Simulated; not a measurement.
# The vacancy V_F in BaLiF3 (Pm-3m) at charge −1

One charge state (−1) of a vacancy in BaLiF3 (Pm-3m), run in a cell of 80 host atoms with 1 F taken out.

Method: plane-wave PAW DFT, PBEsol and PBE0 form with 0.372 exact exchange; relaxation and single points of a defect supercell at fixed charge in a uniform background.

## 1. Starting point

The cell holds 79 atoms: 16 Ba, 16 Li and 47 F. Cell: a = 11.197 Å, b = 11.197 Å, c = 11.197 Å, α = 60.0°, β = 60.0°, γ = 60.0°. It derives from BaLiF3 (space group Pm-3m). Nearest the centre at fractional (0.500, 0.250, 0.750): Li14 at 1.98 Å, Li53 at 1.98 Å, Ba12 at 2.80 Å, F8 at 2.80 Å, Ba41 at 2.80 Å, F59 at 2.80 Å, F40 at 2.80 Å, Ba52 at 2.80 Å. The cell carries charge −1.

Coordinates:

```xyz
79
Lattice="0.0000 7.9172 7.9172 7.9172 0.0000 7.9172 7.9172 7.9172 0.0000" Properties=species:S:1:pos:R:3 pbc="T T T"
Ba    0.0000    0.0000    0.0000
Ba    3.9586    3.9586    3.9586
Li    1.9793    1.9793    1.9793
Li    5.9379    5.9379    5.9379
F     3.9586    1.9793    1.9793
F     0.0000    1.9793    1.9793
F     1.9793    1.9793    0.0000
F     1.9793    1.9793    3.9586
F     1.9793    0.0000    1.9793
F     1.9793    3.9586    1.9793
Ba    3.9586    3.9586    0.0000
Ba    7.9172    7.9172    3.9586
Li    5.9379    5.9379    1.9793
Li    9.8965    9.8965    5.9379
F     7.9172    5.9379    1.9793
F     3.9586    5.9379    1.9793
F     5.9379    5.9379    0.0000
F     5.9379    5.9379    3.9586
F     5.9379    3.9586    1.9793
F     5.9379    7.9172    1.9793
Ba    3.9586    0.0000    3.9586
Ba    7.9172    3.9586    7.9172
Li    5.9379    1.9793    5.9379
Li    9.8965    5.9379    9.8965
F     7.9172    1.9793    5.9379
F     3.9586    1.9793    5.9379
F     5.9379    1.9793    3.9586
F     5.9379    1.9793    7.9172
F     5.9379    0.0000    5.9379
F     5.9379    3.9586    5.9379
Ba    7.9172    3.9586    3.9586
Ba   11.8758    7.9172    7.9172
Li    9.8965    5.9379    5.9379
Li   13.8551    9.8965    9.8965
F    11.8758    5.9379    5.9379
F     7.9172    5.9379    5.9379
F     9.8965    5.9379    3.9586
F     9.8965    5.9379    7.9172
F     9.8965    3.9586    5.9379
F     9.8965    7.9172    5.9379
Ba    0.0000    3.9586    3.9586
Ba    3.9586    7.9172    7.9172
Li    1.9793    5.9379    5.9379
Li    5.9379    9.8965    9.8965
F     3.9586    5.9379    5.9379
F     0.0000    5.9379    5.9379
F     1.9793    5.9379    3.9586
F     1.9793    5.9379    7.9172
F     1.9793    3.9586    5.9379
F     1.9793    7.9172    5.9379
Ba    3.9586    7.9172    3.9586
Ba    7.9172   11.8758    7.9172
Li    5.9379    9.8965    5.9379
Li    9.8965   13.8551    9.8965
F     3.9586    9.8965    5.9379
F     5.9379    9.8965    3.9586
F     5.9379    9.8965    7.9172
F     5.9379    7.9172    5.9379
F     5.9379   11.8758    5.9379
Ba    3.9586    3.9586    7.9172
Ba    7.9172    7.9172   11.8758
Li    5.9379    5.9379    9.8965
Li    9.8965    9.8965   13.8551
F     7.9172    5.9379    9.8965
F     3.9586    5.9379    9.8965
F     5.9379    5.9379    7.9172
F     5.9379    5.9379   11.8758
F     5.9379    3.9586    9.8965
F     5.9379    7.9172    9.8965
Ba    7.9172    7.9172    7.9172
Ba   11.8758   11.8758   11.8758
Li    9.8965    9.8965    9.8965
Li   13.8551   13.8551   13.8551
F    11.8758    9.8965    9.8965
F     7.9172    9.8965    9.8965
F     9.8965    9.8965    7.9172
F     9.8965    9.8965   11.8758
F     9.8965    7.9172    9.8965
F     9.8965   11.8758    9.8965
```

Known beforehand: the electronic dielectric constant, 2.69, and the static one, 15.66, computed on the host (DFPT, PBEsol).

The cell's shortest repeat is 11.2 Å.

## 2. Geometry, PBEsol

Each atom starts 0.05 Å or so off its site in a random direction: a symmetric start keeps its symmetry, and would miss off-centre moves and Jahn–Teller distortions. Forces are taken at the zone centre alone. The cell holds 1 electron more than the neutral one, with a uniform background that keeps it neutral on the whole.

qm1.relax/input.yaml

```yaml
crystal:
  lattice:
    - [0.0, 3.95861044, 3.95861044]
    - [3.95861044, 0.0, 3.95861044]
    - [3.95861044, 3.95861044, 0.0]
  atoms:
    - { symbol: Ba, position: [0.0, 0.0, 0.0] }
    - { symbol: Ba, position: [0.5, 0.5, 0.5] }
    - { symbol: Li, position: [0.25, 0.25, 0.25] }
    - { symbol: Li, position: [0.75, 0.75, 0.75] }
    - { symbol: F, position: [0.0, 0.5, 0.5] }
    - { symbol: F, position: [0.5, 0.0, 0.0] }
    - { symbol: F, position: [0.0, 0.0, 0.5] }
    - { symbol: F, position: [0.5, 0.5, 0.0] }
    - { symbol: F, position: [0.0, 0.5, 0.0] }
    - { symbol: F, position: [0.5, 0.0, 0.5] }
  supercell: [2, 2, 2]
  defects: [{ vacancy: 54 }]
total_charge: -1
basis:
  ecutwfc: 420
  xc_grid: 2
hamiltonian:
  xc: pbesol
kpoints:
  mp_grid: { grid: [1, 1, 1] }
scf:
  occupations: { method: fixed }
  max_iter: 80
output:
  forces: true
  charged_corrections:
    epsilon: 2.69
    static_epsilon: 15.66
    defect_position: [0.5, 0.25, 0.75]
relax:
  f_tol: 0.02
  max_steps: 60
  random_displacement: { amplitude: 0.05, seed: 6329 }
checkpoint:
  write: "../qm1.relax.run"
  compress: false
  write_wavefunctions: true
  write_every: 100000
```

Launch:

```console
$ dft run input.yaml --threads 32 --pin off --max-ram 131891MiB --backend cuda --events-out ev --progress --plain --runs-dir out
```

Numbers of over 12 decimals in the logs are rounded to 6 here.

Output:

```text
[... repeated set-up lines and file paths are left out, and long positions are rounded to six places ...]
Engine: dft, aarch64-unknown-linux-gnu
Pseudopotentials: kind: paw
Pseudopotential: Ba, paw, valence charge 10, recommended cutoff 420 eV (normal), Ba.paw
Pseudopotential: Li, paw, valence charge 3, recommended cutoff 420 eV (normal), Li.paw
Pseudopotential: F, paw, valence charge 7, recommended cutoff 420 eV (normal), F.paw
Functional definition: PBEsol
  exchange = pbesol_x
  correlation = pbesol_c
device memory: the entry about to start is reckoned to put 3.4 GiB on a device that reports 182.5 GiB free
GPU FFT provider: cuFFT
GPU libraries: cuBLAS 13.8.1, cuFFT 12.4.0, cuSOLVER 12.3.2
GPU matrix products: emulated (plane waves: as basis.precision tells), large ones in fixed point in workspaces of 1.00 GiB
Crystal: 79 atoms, lattice volume = 992.541 Å³
Basis set: ecut = 420 eV, 19579 PW (Γ), exchange–correlation on 150×150×150 points (8 copies of the dense FFT grid, shifted against one another)
Bands: 348, of which v1, the nominal top of the filled ones, is band 269 counted from 1 (268 counted from 0)
Symmetry: 1 space group operations
k-points: 1
Non-local potential: Ba, projectors of the file, l = 0: 3, l = 1: 2, l = 2: 2, l = 3: 2
Non-local potential: Li, projectors of the file, l = 0: 3, l = 1: 2, l = 2: 1
Non-local potential: F, projectors of the file, l = 0: 2, l = 1: 2, l = 2: 1
PAW form: soft (Blöchl's): semilocal exchange-correlation on the pseudo side does not see the compensation charge
PAW frozen core: Ba, regenerated for the run's functional, and the local potential with it (the file was generated under x = pbe(κ = 0.804, μ = 0.219515), c = pbe(β = 0.066725))
PAW frozen core: F, regenerated for the run's functional, and the local potential with it (the file was generated under x = pbe(κ = 0.804, μ = 0.219515), c = pbe(β = 0.066725))
PAW one-centre angular grid: Ba, 194 points (default); XC on 64 Gauss nodes
PAW one-centre angular grid: Li, 110 points (default); XC on 64 Gauss nodes
PAW one-centre angular grid: F, 110 points (default); XC on 64 Gauss nodes
Initial density: superposition of atomic densities (neutral atoms scaled as one to the charged cell's electrons: chi_scale 0, normalization atom), corrected by the library's trained network
Initial wavefunctions: pseudopotential atomic-orbital guess
GPU buffer pool allocated for 421875 grid points (all kernels)
GPU transforms: local potential and band sums: pruned to the plane-wave sphere, on 75×75×75
Functional: x = pbesol(κ = 0.804, μ = 0.123457), c = pbesol(β = 0.046)
SCF iter   1: F=—  HF=-134804.340582 eV  |Δ(HF+E_count)|=         —  Δρ=2.35e-2  dr2=7.88e0  Hψ=1471
preconditioner: auto → Resta (q_TF=auto, 2.464 Å⁻¹)  ε∞=3.5  [insulator: Δε(μ)=1.709 eV  Ē_g=16.359 eV  n_scr=258 (ndim 8)  ℏωp=25.7 eV  f_vac=0.000  ε∞_Penn≈3.5]
SCF iter   2: F=—  HF=-134802.442887 eV  |Δ(HF+E_count)|=    1.90e0  Δρ=6.99e-3  dr2=1.47e0  Hψ=521
SCF iter   3: F=—  HF=-134802.120531 eV  |Δ(HF+E_count)|=   3.22e-1  Δρ=2.69e-3  dr2=1.17e-1  Hψ=384
SCF iter   4: F=—  HF=-134802.098011 eV  |Δ(HF+E_count)|=   2.25e-2  Δρ=1.15e-3  dr2=3.87e-2  Hψ=518
SCF iter   5: F=—  HF=-134802.103205 eV  |Δ(HF+E_count)|=   5.19e-3  Δρ=1.01e-3  dr2=5.47e-2  Hψ=457
SCF iter   6: F=—  HF=-134802.098184 eV  |Δ(HF+E_count)|=   5.02e-3  Δρ=5.40e-4  dr2=1.69e-2  Hψ=282
SCF iter   7: F=—  HF=-134802.096683 eV  |Δ(HF+E_count)|=   1.50e-3  Δρ=1.69e-4  dr2=3.76e-4  Hψ=283
SCF iter   8: F=—  HF=-134802.095265 eV  |Δ(HF+E_count)|=   1.42e-3  Δρ=2.61e-5  dr2=9.03e-6  Hψ=506
SCF iter   9: F=-134802.095264 eV  HF=-134802.095264 eV  |Δ(HF+E_count)|=   1.10e-6  Δρ=7.64e-6  dr2=9.06e-7  Hψ=1162
SCF 1 converged in 9 iterations: F = -134802.095264 eV  dr2 = 9.06e-7
  greatest PAW one-centre occupation: 1.000 electrons in one spin orbital (limit 2), on the Li atom at site 33 (counted from 0), in its partial waves of l = 0
relax step   1: F+E_penalty+E_count = -134802.09526378 eV  Δ(F+E_penalty+E_count) = +0.000e0 eV  max|allowed force component| = 5.438e-1 eV/Å  Δτ_max = 0.0000 Å  (9 SCF iters, dr2 threshold 1.00e-5 eV, accepted)
[... the SCF cycles and remarks between the steps are left out from here to the last step ...]
relax step   2: F+E_penalty+E_count = -134802.22608346 eV  Δ(F+E_penalty+E_count) = -1.308e-1 eV  max|allowed force component| = 8.172e-1 eV/Å  Δτ_max = 0.1959 Å  (7 SCF iters, dr2 threshold 1.85e-5 eV, accepted)
relax step   3: F+E_penalty+E_count = -134802.64461611 eV  Δ(F+E_penalty+E_count) = -4.185e-1 eV  max|allowed force component| = 4.482e-2 eV/Å  Δτ_max = 0.1210 Å  (6 SCF iters, dr2 threshold 4.17e-5 eV, accepted)
SCF iter   1: F=—  HF=-134802.650164 eV  |Δ(HF+E_count)|=         —  Δρ=1.39e-3  dr2=9.11e-3  Hψ=646
SCF iter   2: F=—  HF=-134802.648650 eV  |Δ(HF+E_count)|=   1.51e-3  Δρ=7.00e-4  dr2=2.28e-3  Hψ=510
SCF iter   3: F=—  HF=-134802.649565 eV  |Δ(HF+E_count)|=   9.16e-4  Δρ=1.38e-4  dr2=1.31e-4  Hψ=467
SCF iter   4: F=—  HF=-134802.648402 eV  |Δ(HF+E_count)|=   1.16e-3  Δρ=5.42e-5  dr2=2.12e-5  Hψ=514
SCF iter   5: F=—  HF=-134802.650047 eV  |Δ(HF+E_count)|=   1.65e-3  Δρ=1.16e-5  dr2=2.26e-6  Hψ=546
SCF iter   6: F=—  HF=-134802.650047 eV  |Δ(HF+E_count)|=   1.37e-7  Δρ=3.89e-6  dr2=1.67e-7  Hψ=545
SCF iter   7: F=-134802.650047 eV  HF=-134802.650047 eV  |Δ(HF+E_count)|=   2.03e-8  Δρ=2.33e-6  dr2=3.26e-8  Hψ=1159
SCF 4 converged in 7 iterations: F = -134802.650047 eV  dr2 = 3.26e-8
relax step   4: F+E_penalty+E_count = -134802.65004732 eV  Δ(F+E_penalty+E_count) = -5.431e-3 eV  max|allowed force component| = 8.417e-3 eV/Å  Δτ_max = 0.0178 Å  (7 SCF iters, accepted)
NSCF: frozen V_eff on 1 k-points
the band table was solved once a step of the walk had ended and its energy, with any forces and stress, was formed, with the checks that follow a solve (1871 applications of the Hamiltonian). They found nothing against the state; [...]
SCF converged after 7 iterations
Free energy (F): -134802.650047 eV
Harris-Foulkes:  -134802.650047 eV  (|F-HF|=2.41e-8)
Internal energy: -134802.650047 eV  (E = F + TS)
E sigma→0 (E₀):  -134802.650047 eV
Fermi energy:    10.995952 eV
--- Per-component energies (eV) ---
  E_band       = -2290.587629
  E_kinetic    = 12823.453126
  E_local      = -30174.574935  (includes V_loc(G=0)·N_el)
  E_nonlocal   = 3874.703551
  E_hartree    = 11150.108644
  E_xc         = -6598.995879
  E_vxc        = -7240.532544  (∫ρ·V_xc dr)
  E_paw        = -91664.507352  (= ΣΔE_a)
  E_vpaw       = -3873.927626  (= ΣTr[D̂ρ^β])
  E_aug_tail   = 0.096667  (compensation charges beyond the density's cutoff)
  E_ewald      = -34217.351604
  E_core_change = 4.417734  (= ΣΔE_core)
  E_smearing   = -0.000000  (= −TS)
  E_closure    = 0.000000  (closes the sum)
  E_deformation_potential = -18.223400  (in the stress; not in F)
  Σ components = -134802.650047   (vs F -134802.650047, Δ=0.00e0)
--- Forces (eV/Å), atoms counted from 1 ---
  atom   1  Ba    -0.00045940     0.00033921     0.00217002
  atom   2  Ba     0.00103156     0.00240654     0.00075091
  [... 4 atoms left out ...]
  [... 73 more lines of this table ...]
  max |Σ_I F_I| component: 2.98e-5 eV/Å
--- Charged-cell corrections in eV (Makov–Payne, q = -1.000 e, ε = 15.660) ---
  F (periodic)     = -134802.650047  (uncorrected; the corrections below are reported, never added to it)
  E_corr1          = +0.133123  (monopole, q²α_M/2εL)
  F Makov-Payne    = -134802.516924  (F + E_corr1; no measured alignment; for a localised charge, not one spread in a band: unchecked)
  no potential alignment in this run, which stands beside a crystal: run the host's input off dft write-host-input, and read the two finished runs by dft place-levels (neither reads a slab, a wire or a sheet, whose cell leaves a vacuum)
--- Band table (eV) ---
  k-point 0: bands = ["-35.1406", "-35.1402", "-35.1396", "-35.1392", "-35.1377", "-35.1373", "-35.1369", "-35.1363", "-35.1345", [... rest cut ...]
--- Relaxed structure (4 steps of the walk, 4 accepted, 0 SCFs on fresh bases) ---
  F+E_penalty+E_count = -134802.65004732 eV   max|allowed force component| = 8.417e-3 eV/Å
  atoms:
    - { symbol: Ba, position: [7.853437092473852e-5, 0.001304, -0.001989] }
    - { symbol: Ba, position: [0.250728, 0.248899, 0.249039] }
    [... 4 atoms left out ...]
  [... 73 more lines of this table ...]
```

Run time: 3.1 s. Hardware: 1 × NVIDIA GB200 with 32 threads of Arm Neoverse V2, shared host; peak memory 1.5 GiB; 12 s of CPU time.

Relaxation path:

| step | energy less that of the first step (eV) | largest force component (eV/Å) |
| --- | --- | --- |
| 1 | 0.0000 | 0.5438 |
| 2 | -0.1308 | 0.8172 |
| 3 | -0.5494 | 0.0448 |
| 4 | -0.5548 | 0.0084 |

The atoms that moved most (Å, from the sites as typed, ahead of the random displacement, the mean shift of all atoms taken out):

| atom | dx | dy | dz | length |
| --- | --- | --- | --- | --- |
| F49 | 0.054 | 0.007 | 0.001 | 0.054 |
| F59 | -0.053 | 0.007 | 0.000 | 0.053 |
| F56 | -0.052 | 0.000 | -0.007 | 0.053 |
| F40 | 0.051 | -0.009 | 0.000 | 0.052 |
| F76 | 0.051 | -0.001 | 0.007 | 0.052 |
| F8 | 0.051 | -0.001 | -0.006 | 0.051 |
| F57 | -0.051 | 0.000 | 0.008 | 0.051 |
| F58 | -0.050 | -0.007 | 0.001 | 0.050 |

The largest force component ends at 0.0084 eV/Å, within the tolerance of 0.02 eV/Å. The energy fell by 0.55 eV, counted from the randomly displaced start.

The atoms nearest to the centre after the run:

| atom | distance (Å) |
| --- | --- |
| Li14 | 1.957 |
| Li53 | 1.966 |
| Ba52 | 2.754 |
| Ba70 | 2.755 |
| Ba12 | 2.759 |
| Ba41 | 2.761 |
| F76 | 2.834 |
| F49 | 2.838 |
| F40 | 2.838 |
| F8 | 2.839 |
| F57 | 2.842 |
| F58 | 2.844 |
| F59 | 2.845 |
| F56 | 2.848 |

## 3. Single point

Defect states can disperse in a cell of this size, so the energy is taken again at a 2×2×2 shifted mesh, on the relaxed structure. This run also reports how far each state near the gap is spread.

The sampling is now a 2×2×2 shifted mesh.

qm1.semi/input.yaml

```yaml
crystal:
  checkpoint: "../qm1.relax.run"
  host: checkpoint
total_charge: -1
basis:
  ecutwfc: 420
  xc_grid: 2
hamiltonian:
  xc: pbesol
kpoints:
  mp_grid: { grid: [2, 2, 2], shift: [0.5, 0.5, 0.5] }
scf:
  occupations: { method: fixed }
  max_iter: 80
output:
  forces: true
  charged_corrections:
    epsilon: 2.69
    static_epsilon: 15.66
    defect_position: [0.5, 0.25, 0.75]
  eigenvalues: true
  eigenstates: { localisation: true }
checkpoint:
  read: "../qm1.relax.run"
  write: "../qm1.semi.run"
  compress: false
  write_wavefunctions: false
  write_every: 100000
```

Output:

```text
[...]
crystal.checkpoint: the structure is that of <dir>, a `relax` run, at its step 4: its result, under pbesol at a charge of -1 e; 79 atoms read, 0 with a starting moment; crystal.structure_sha256 for this input is
[...]
GPU FFT provider: cuFFT
GPU libraries: cuBLAS 13.8.1, cuFFT 12.4.0, cuSOLVER 12.3.2
[...]
Crystal: 79 atoms, lattice volume = 992.541 Å³
Basis set: ecut = 420 eV, 19579 PW (Γ), exchange–correlation on 150×150×150 points (8 copies of the dense FFT grid, shifted against one another)
Bands: 348, of which v1, the nominal top of the filled ones, is band 269 counted from 1 (268 counted from 0)
Symmetry: 1 space group operations
[...]
k-points: 4 of 8 (time reversal used)
[...]
Stability of the state it starts from, as read at its close in the unpolarized treatment: not read negative (Ritz values of 1 − χ₀K, real part plus size of imaginary part, from 1.0 to 1.3, by its mixing steps under no symmetry)
[...]
GPU buffer pool allocated for 421875 grid points (all kernels)
[...]
iter 1 solved again at ethr=2.39e-5 eV; its pass at ethr=3.10e-3 eV (dr2=1.28e-1 eV) is discarded
[...]
SCF iter   8: F=-134803.035659 eV  HF=-134803.035659 eV  |Δ(HF+E_count)|=   1.63e-7  Δρ=1.25e-6  dr2=6.59e-8  Hψ=11847
SCF 1 converged in 8 iterations: F = -134803.035659 eV  dr2 = 6.59e-8
[...]
SCF converged after 8 iterations
Free energy (F): -134803.035659 eV
[...]
Internal energy: -134803.035659 eV  (E = F + TS)
E sigma→0 (E₀):  -134803.035659 eV
Fermi energy:    11.444309 eV
[...]
--- Forces (eV/Å), atoms counted from 1 ---
  atom   1  Ba    -0.00043045    -0.02138228     0.02397604
  atom   2  Ba    -0.02485641    -0.01107677     0.01536863
  [... 4 atoms left out ...]
  [... 73 more lines of this table ...]
  max |Σ_I F_I| component: 3.97e-6 eV/Å
--- Charged-cell corrections in eV (Makov–Payne, q = -1.000 e, ε = 2.690 of the electrons, 15.660 with the ions) ---
[...]
E_corr1          = +0.774985  (monopole, q²α_M/2εL)
  F Makov-Payne    = n/a  (the rows are of the electrons' constant alone; dft place-levels tells what screens the charge)
[...]
--- Band table (eV) ---
[...]
```

It took 3.6 s on 1 × NVIDIA GB200 with 32 threads; peak memory 1.7 GiB.

Under PBEsol at a 2×2×2 shifted mesh the largest force component on this structure is 0.15 eV/Å, so it isn't at rest in these settings.

From eigenstates.tsv, first k-point; energies on the run's zero. The participation number counts the atoms that a state is spread over, of 79; bands count from 0.

| spin | band | energy (eV) | occupation | participation | largest share on | share |
| --- | --- | --- | --- | --- | --- | --- |
| both | 263 | 4.803 | 2.00 | 37.2 | F40 | 0.04 |
| both | 264 | 4.819 | 2.00 | 41.7 | F64 | 0.04 |
| both | 265 | 4.825 | 2.00 | 32.2 | F15 | 0.07 |
| both | 266 | 4.897 | 2.00 | 50.0 | F15 | 0.03 |
| both | 267 | 4.898 | 2.00 | 47.2 | F55 | 0.04 |
| both | 268 | 11.275 | 2.00 | 13.6 | Li53 | 0.14 |
| both | 269 | 11.780 | 0.00 | 43.7 | Ba31 | 0.04 |
| both | 270 | 11.919 | 0.00 | 44.2 | Li53 | 0.04 |
| both | 271 | 12.933 | 0.00 | 30.1 | Ba52 | 0.09 |
| both | 272 | 12.947 | 0.00 | 34.3 | Ba52 | 0.07 |
| both | 273 | 12.988 | 0.00 | 34.9 | Ba22 | 0.08 |

Under PBEsol at the first k-point of a 2×2×2 shifted mesh, the highest filled state is spread over 14 of 79 atoms, and the lowest empty one, 0.50 eV above it, is spread over 44 of 79 atoms.

[end of part 1 of 2]

[Logs are printed without paths, hosts, clocks, repeated set-up lines and the standing remarks that a program may print on its own settings, such as how far it seeks lower states.]

[Hosts, paths, dates, database ids (printed as entryN), source tags and the programs' standing remarks are cut or masked in the printed files.]

[A defect's name tells the site on which it was built; relaxed atoms can leave that site.]

[For some hosts the program warned that the k-mesh of the response run may be too coarse for force constants and the static dielectric constant; such warnings are not shown here.]
